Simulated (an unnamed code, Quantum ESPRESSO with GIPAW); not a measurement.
# From a shielding tensor to span, skew and asymmetry: 19F in CaZnF4

A GIPAW calculation (PBEsol, plane-wave PAW, Quantum ESPRESSO with GIPAW in a patched development version; no macroscopic shape term) gives this shielding tensor, in ppm and Cartesian axes, for one F site of CaZnF4 (atom 5; bound to ZnCa2; site symmetry 1):

```
    292.89       -5.80      -22.47
     -4.83      279.24       -5.73
    -27.73       -1.34      281.69
```

The cell is the I4_1/a form of a database entry, atoms relaxed, static and at 0 K.

**Task.** Find the isotropic shielding, the principal values, span and skew, and the reduced anisotropy and asymmetry.

1. The isotropic value is a third of the trace: (292.89 + 279.24 + 281.69) / 3 = 284.6 ppm.

2. Line positions depend to first order on the symmetric part alone, (σ + σᵀ)/2. The antisymmetric part, at most 2.6 ppm here, drops out. Less the isotropic value, the symmetric part is

```
      8.28       -5.32      -25.10
     -5.32       -5.37       -3.54
    -25.10       -3.54       -2.92
```

3. For this traceless matrix D, let p = tr(D²)/6 = 241.2 and q = det(D)/2 = 1273. With φ = arccos(q / p^(3/2)) / 3 = 23.38°, the eigenvalues are 2√p cos(φ + 120°·m): 28.5, -3.6 and -24.9. So σ11 = 259.7, σ22 = 281.0 and σ33 = 313.1 ppm.

4. Span Ω = σ33 − σ11 = 53.4 ppm. Skew κ = 3(σ_iso − σ22)/Ω = 0.20.

5. In the Haeberlen order, zz is the value farthest from σ_iso (313.1), yy the nearest (281.0). The reduced anisotropy is σ_zz − σ_iso = 28.5 ppm and η = (σ_yy − σ_xx)/(σ_zz − σ_iso) = 0.75.

6. From the shielding alone, a static powder pattern of a rigid site is 53.4 ppm wide, with its peak 32.1 ppm from the most shielded edge; dipolar couplings among these abundant spins would blur it.

Measured cost of this study's runs, whether or not they are used above (PBEsol, CaZnF4, 12 atoms, k-mesh 4×4×4, cutoff 55 Ry), all on 4 MPI ranks of Arm Neoverse V2, shared host:

| program | run | wall time |
| --- | --- | --- |
| Quantum ESPRESSO's pw.x | SCF | 91 s |
| Quantum ESPRESSO's gipaw.x | NMR shieldings | 25 min |

Each time is that of one step. Some steps read the files of earlier runs, which need not all be listed here.

[Banner, clock, file and message-heading lines were taken out of the pw.x and gipaw.x logs.]

[Logs are printed without paths, hosts, clocks, repeated set-up lines and the standing remarks that a program may print on its own settings, such as how far it seeks lower states.]

[Hosts, paths, dates, database ids (printed as entryN), source tags and the programs' standing remarks are cut or masked in the printed files.]

[This study's Quantum ESPRESSO runs used a patched development version (8.0dev).]
